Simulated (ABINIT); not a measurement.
# Pt: vibrational entropy S against temperature, fitted and tested on a withheld row

System: Pt, 1 Pt in the cell, space group Fm-3m. Cell as run: a = 2.770, b = 2.770, c = 2.770 Å, angles 60.0, 60.0, 60.0°, 1 atoms. From the study “Pt (Fm-3m): electron-phonon coupling”.

Method: DFT PBEsol, scalar-relativistic, plane waves, PseudoDojo norm-conserving pseudopotentials (ABINIT 10.8.3). Settings shared by all rows: cutoff 38 Ha, 12×12×12 k-mesh, nonlocal form Legendre, Gaussian occupations, smearing width 0.01 Ha, 4×4×4 q-mesh, DOS mesh 20×20×20. These meshes don't fix the electron-phonon coupling of Pt (Fm-3m): λ on the q mesh runs from 0.27 to 0.49 with the way of summing, weak coupling throughout. The base run prints -0.81 GPa, mostly the error of a finite basis; the relaxation, with a smoothed and higher cutoff, had brought the cell to rest. These are harmonic frequencies at zero temperature: anharmonic shifts and linewidths and thermal expansion are left out. Spin-orbit coupling is left out, which can matter for the heavy elements here.

Harmonic thermodynamic functions per atom, summed over the density of states scaled to three modes an atom; melting is ignored.

Computed values, one withheld:

```
temperature (K)  vibrational entropy S (J/mol-atom/K)
              0                                  0.00
             50                                  5.31
            100                                 15.84
            200                                 30.81
            300                                 40.46
            400                                     ?
            500                                 52.95
            600                                 57.46
            700                                 61.28
            800                                 64.59
            900                                 67.52
           1000                                 70.14
```

Choose a law, fit it, and give the withheld vibrational entropy S (temperature = 400 K).

**Law.** At high temperature the harmonic entropy is S = 3R [ln(T/θ₀) + 1] + b/T², with kθ₀ the geometric mean of ħω, so S − 3R ln T is a straight line in 1/T² (3R = 24.943 J/(mol K), T in K). Only rows from 300 K up are used. In symbols, S − 3R ln T = c0 + c1 (10⁴/T²), with vibrational entropy S in J/mol-atom/K.

**Fit.** Least squares on 7 rows: the means are 0.0338953 for 10⁴/T² and -102.081 for S − 3R ln T; the sums about the means are Sxx = 0.00758787 and Sxy = 0.0263875. So c1 = Sxy/Sxx = 3.4776 and c0 = -102.081 − c1 × 0.0338953 = -102.199.

```
temperature (K)    10⁴/T²  S − 3R ln T  computed     fit  computed − fit
            300   0.11111    -101.8117     40.46  40.459           0.001
            500      0.04    -102.0635     52.95  52.954          -0.004
            600  0.027778    -102.1012     57.46  57.459           0.001
            700  0.020408    -102.1262     61.28  61.278           0.002
            800  0.015625    -102.1469     64.59  64.592          -0.002
            900  0.012346    -102.1549     67.52  67.519           0.001
           1000      0.01    -102.1629     70.14  70.139           0.001
```

The intercept is 3R (1 − ln θ₀), so θ₀ = exp(1 − c0/3R) = 164 K, or 114 cm⁻¹.

**Prediction.** At temperature = 400 K, 10⁴/T² = 0.0625, the fit gives S − 3R ln T = -101.9817, so the law predicts 47.466 J/mol-atom/K. The computed value is 47.46 J/mol-atom/K, within one unit of its last digit of the prediction. The row lies between fitted rows, so this is an interpolation.

Wall times in the study that this comes from, which may hold more runs than are used here (ABINIT, PBEsol, Pt, 1 atom, k-mesh 12×12×12, cutoff 38 Ha), on shared hosts:

| run | q-mesh | hardware | wall time |
| --- | --- | --- | --- |
| single point | – | 8 MPI ranks of Arm Neoverse V1 | 7.8 s |
| phonons by linear response | 4×4×4 | 8 MPI ranks of Arm Neoverse V1 | 29 min |
| phonon density of states | 4×4×4 | 1 thread of Arm Neoverse V1 | 0.67 s |

Each time is that of one step. Some steps read the files of earlier runs, which need not all be listed here.

[Host names and launcher messages were left out of these logs when they were recorded.]

[Logs are printed without paths, hosts, clocks, repeated set-up lines and the standing remarks that a program may print on its own settings, such as how far it seeks lower states.]

[Hosts, paths, dates, database ids (printed as entryN), source tags and the programs' standing remarks are cut or masked in the printed files.]
